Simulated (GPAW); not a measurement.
**CeN: which magnetic order is lowest**

Wanted: the moments of CeN and the energy of each order that was tried.

Main program and level: GPAW 26.7.0; LDA with U = 6 eV on Ce f; plane waves with GPAW's PAW setups, scalar-relativistic.

Most raw output is cut from this account.

The database entry behind the starting cell differs from later determinations by our own check (0.1 to 0.3 % short, probably kX units), so it need not match the best structure at ambient conditions.

### Step 1. Starting point

The structure is cubic, space group Fm-3m (No. 225). The conventional cell has a = 5.011 Å, b = 5.011 Å, c = 5.011 Å, α = 90.00°, β = 90.00°, γ = 90.00°. Nearest to Ce lie 6 N at 2.51 Å. Nearest to N lie 6 Ce at 2.51 Å. Farther neighbours and most contacts between anions are not listed.

### Step 2. Order 1, typed as ferro +

Parallel moments need no larger cell; this start tests for a ferromagnetic state only. A Hubbard term is added for the open shell, at a value in common use.

Input file order1.py:

```python
import json
import numpy as np
from ase import Atoms
from ase.parallel import paropen, parprint
from gpaw import GPAW

atoms = Atoms(['Ce', 'N'],
    cell=[[0.0, 2.5055, 2.5055],
         [2.5055, 0.0, 2.5055],
         [2.5055, 2.5055, 0.0]],
    scaled_positions=[[0.0, 0.0, 0.0],
         [0.5, 0.5, 0.5]],
    pbc=True,
    magmoms=[1.0, 0.0])
atoms.calc = GPAW(mode={'name': 'pw', 'ecut': 700},
    xc='LDA',
    kpts={'size': (6, 6, 6), 'gamma': True},
    occupations={'name': 'fermi-dirac', 'width': 0.02},
    convergence={'density': 1e-05, 'energy': 1e-05},
    maxiter=200,
    mixer={'name': 'pulay', 'beta': 0.1, 'nmaxold': 3, 'weight': 50},
    setups={'Ce': ':f,6.0'},
    symmetry={'tolerance': 1e-4},
    txt='order1.txt')
e = atoms.get_potential_energy(force_consistent=True)
res = {'free_energy': e, 'energy_sigma0': atoms.get_potential_energy(), 'fermi_energy': atoms.calc.get_fermi_level()}
res['moments'] = atoms.get_magnetic_moments().tolist()
res['total'] = atoms.get_magnetic_moment()
parprint('site moments (muB):', np.round(res['moments'], 3))
parprint(f"total moment: {res['total']:.3f} muB")
parprint(f'free energy: {e:.6f} eV')
atoms.calc.write('order1.gpw')
with paropen('results.json', 'w') as f:
    json.dump(res, f)
```

Launch:

```bash
$ OMP_NUM_THREADS=1 python3 order1.py > order1.log
```

The job ended after 64 s (1 MPI rank of Intel Xeon Platinum 8259CL at 2.50GHz (Skylake/Cascade Lake), shared host; peak memory 0.2 GiB).

Read from the output:

```yaml
magnetization: 0.08360 μB
final_state: weakly magnetic
largest_moment: 0.07127 μB
```

After 32 cycles the largest moment is only 0.071 μB.

### Step 3. Run 2 (antiferro q=(0,0,1/2) +-)

Reversing part of the moments tests the sign of the couplings between them.

This order needs a doubled cell of 4 atoms. Its mesh is chosen so that both cells sample the same points.

order2.py is the script of step 2 with these lines changed:

```diff
@@ -6,13 +6,15 @@
 
-atoms = Atoms(['Ce', 'N'],
+atoms = Atoms(['Ce', 'Ce', 'N', 'N'],
     cell=[[0.0, 2.5055, 2.5055],
          [2.5055, 0.0, 2.5055],
-         [2.5055, 2.5055, 0.0]],
+         [5.011, 5.011, 0.0]],
     scaled_positions=[[0.0, 0.0, 0.0],
-         [0.5, 0.5, 0.5]],
+         [0.0, 0.0, 0.5],
+         [0.5, 0.5, 0.25],
+         [0.5, 0.5, 0.75]],
     pbc=True,
-    magmoms=[1.0, 0.0])
+    magmoms=[1.0, -1.0, 0.0, 0.0])
 atoms.calc = GPAW(mode={'name': 'pw', 'ecut': 700},
     xc='LDA',
-    kpts={'size': (6, 6, 6), 'gamma': True},
+    kpts={'size': (6, 6, 3), 'gamma': True},
     occupations={'name': 'fermi-dirac', 'width': 0.02},
@@ -23,3 +25,3 @@
     symmetry={'tolerance': 1e-4},
-    txt='order1.txt')
+    txt='order2.txt')
 e = atoms.get_potential_energy(force_consistent=True)
@@ -31,3 +33,3 @@
 parprint(f'free energy: {e:.6f} eV')
-atoms.calc.write('order1.gpw')
+atoms.calc.write('order2.gpw')
 with paropen('results.json', 'w') as f:
```

Launch:

```bash
$ OMP_NUM_THREADS=1 python3 order2.py > order2.log
```

It took 8.3 min on 1 MPI rank; peak memory 0.31 GiB.

The run was cut off at its time limit.

It was cut off while still iterating. More time helps where the residual falls; where it has stalled, the mixing must change.

### Step 4. Start 3: antiferro q=(0,1/2,1/2) +-

Another pattern of signs weighs the neighbour shells otherwise.

The cell is doubled to 4 atoms to hold this order. Its mesh is chosen so that both cells sample the same points.

order3.py is the script of step 3 with these lines changed:

```diff
@@ -8,8 +8,8 @@
     cell=[[0.0, 2.5055, 2.5055],
-         [2.5055, 0.0, 2.5055],
-         [5.011, 5.011, 0.0]],
+         [5.011, 0.0, 5.011],
+         [5.011, 2.5055, 2.5055]],
     scaled_positions=[[0.0, 0.0, 0.0],
-         [0.0, 0.0, 0.5],
-         [0.5, 0.5, 0.25],
-         [0.5, 0.5, 0.75]],
+         [0.0, 0.5, 0.0],
+         [0.5, 0.0, 0.5],
+         [0.5, 0.5, 0.5]],
     pbc=True,
@@ -18,3 +18,3 @@
     xc='LDA',
-    kpts={'size': (6, 6, 3), 'gamma': True},
+    kpts={'size': (6, 3, 6), 'gamma': True},
     occupations={'name': 'fermi-dirac', 'width': 0.02},
@@ -25,3 +25,3 @@
     symmetry={'tolerance': 1e-4},
-    txt='order2.txt')
+    txt='order3.txt')
 e = atoms.get_potential_energy(force_consistent=True)
@@ -33,3 +33,3 @@
 parprint(f'free energy: {e:.6f} eV')
-atoms.calc.write('order2.gpw')
+atoms.calc.write('order3.gpw')
 with paropen('results.json', 'w') as f:
```

Launch:

```bash
$ OMP_NUM_THREADS=1 python3 order3.py > order3.log
```

Elapsed: 11 min, on 1 MPI rank; peak memory 0.5 GiB.

The program warns that the cell vectors are strongly skewed. A reduced cell would be the safer input.

The run was cut off at its time limit.

The skewed cell forces a large grid; a reduced cell would run far faster.

### Step 5. Run 4 (no spin polarisation)

A run without seeds gives the energy of the state without moments.

Input file nospin.py:

```python
import json
import numpy as np
from ase import Atoms
from ase.parallel import paropen, parprint
from gpaw import GPAW

atoms = Atoms(['Ce', 'N'],
    cell=[[0.0, 2.5055, 2.5055],
         [2.5055, 0.0, 2.5055],
         [2.5055, 2.5055, 0.0]],
    scaled_positions=[[0.0, 0.0, 0.0],
         [0.5, 0.5, 0.5]],
    pbc=True)
atoms.calc = GPAW(mode={'name': 'pw', 'ecut': 700},
    xc='LDA',
    kpts={'size': (6, 6, 6), 'gamma': True},
    occupations={'name': 'fermi-dirac', 'width': 0.02},
    convergence={'density': 1e-05, 'energy': 1e-05},
    maxiter=200,
    mixer={'name': 'pulay', 'beta': 0.1, 'nmaxold': 3, 'weight': 50},
    setups={'Ce': ':f,6.0'},
    symmetry={'tolerance': 1e-4},
    txt='nospin.txt')
e = atoms.get_potential_energy(force_consistent=True)
res = {'free_energy': e, 'energy_sigma0': atoms.get_potential_energy(), 'fermi_energy': atoms.calc.get_fermi_level()}
parprint(f'free energy: {e:.6f} eV')
atoms.calc.write('nospin.gpw')
with paropen('results.json', 'w') as f:
    json.dump(res, f)
```

Launch:

```bash
$ OMP_NUM_THREADS=1 python3 nospin.py > nospin.log
```

Run time: 31 s. Hardware: 1 MPI rank; peak memory 0.19 GiB.

This step gave:

* final state: non-magnetic (no spin polarisation)

It lies 1.74 meV a seeded atom over the first start.

### Step 6. An attempt with other settings

A slip in the input shows what the program catches and what it lets pass.

Input file run.py:

```python
import json
import numpy as np
from ase import Atoms
from ase.parallel import paropen, parprint
from gpaw import GPAW

atoms = Atoms(['Ce', 'N'],
    cell=[[0.0, 2.5055, 2.5055],
         [2.5055, 0.0, 2.5055],
         [2.5055, 2.5055, 0.0]],
    scaled_positions=[[0.0, 0.0, 0.0],
         [0.5, 0.5, 0.5]],
    pbc=True,
    magmoms=[1.0, 0.0])
atoms.set_cell(atoms.cell * 1.8897, scale_atoms=True)
atoms.calc = GPAW(mode={'name': 'pw', 'ecut': 700},
    xc='LDA',
    kpts={'size': (6, 6, 6), 'gamma': True},
    occupations={'name': 'fermi-dirac', 'width': 0.02},
    convergence={'density': 1e-05, 'energy': 1e-05},
    maxiter=100,
    mixer={'name': 'pulay', 'beta': 0.1, 'nmaxold': 3, 'weight': 50},
    setups={'Ce': ':f,6.0'},
    symmetry={'tolerance': 1e-4},
    txt='run.txt')
e = atoms.get_potential_energy(force_consistent=True)
res = {'free_energy': e, 'energy_sigma0': atoms.get_potential_energy(), 'fermi_energy': atoms.calc.get_fermi_level()}
res['moments'] = atoms.get_magnetic_moments().tolist()
res['total'] = atoms.get_magnetic_moment()
parprint('site moments (muB):', np.round(res['moments'], 3))
parprint(f"total moment: {res['total']:.3f} muB")
parprint(f'free energy: {e:.6f} eV')
atoms.calc.write('run.gpw')
with paropen('results.json', 'w') as f:
    json.dump(res, f)
```

Launch:

```bash
$ OMP_NUM_THREADS=1 python3 run.py > run.log
```

Wall time 4 min (1 MPI rank); peak memory 0.35 GiB.

The run was cut off at its time limit.

The fault put into the input: a cell typed in bohr.

The script takes ångström, so this cell is 1.89 times too wide.

### Step 7. Energies of the orders

These are free energies at a smearing of 0.02 eV, so its entropy term is in the differences. They are divided by the number of seeded atoms, so that cells of unlike size compare. Wavevectors q in the names are fractions of the reciprocal vectors of the first run's cell.

Orders:

```
               start      final state  typed order kept  energy over the lowest (meV a seeded atom)  largest site moment (μB)  net moment (μB a primitive cell)  mesh matched  CPU time (s)
             ferro +  weakly magnetic               yes                                           0                   0.07127                            0.0836           yes         63.42
no spin polarisation     non-magnetic                 -                                       1.741                         0                                 0           yes         30.87
```

### Step 8. Results

* lower run: with moments
* largest site moment: 0.0713 μB
* next state: non-magnetic, 1.74 meV a seeded atom higher
* run without spin seeds, over the lowest: 1.74 meV a seeded atom

**Reading.** No opposed order could be compared. The parallel start holds moments up to 0.0713 μB. The two lowest states lie so close that the mesh, the functional or spin–orbit coupling could swap them. Spin polarisation gains little. 2 starts gave no converged result and are missing from the ranking; where cut off, the energy had nearly settled, +2.4 and +2.9 meV a seeded atom from the lowest, so the ranking at the top is open. Under a U a spinless open shell is left with part-filled orbitals, which the U penalises, so its energy is no clean measure of what the moments gain. No antiferromagnetic order was obtained, so the session says nothing on how the moments order. Under a U the f shell has several self-consistent fillings, and only one was reached.

[Logs and program files are shortened in this print: banners, set-up blocks, solver, clock and traceback lines can be left out without a mark of their own.]

[Logs are printed without paths, hosts, clocks, repeated set-up lines and the standing remarks that a program may print on its own settings, such as how far it seeks lower states.]

[Hosts, paths, dates, database ids (printed as entryN), source tags and the programs' standing remarks are cut or masked in the printed files.]

[Where a cell is said to come from a database of computed structures, the database is the Materials Project.]
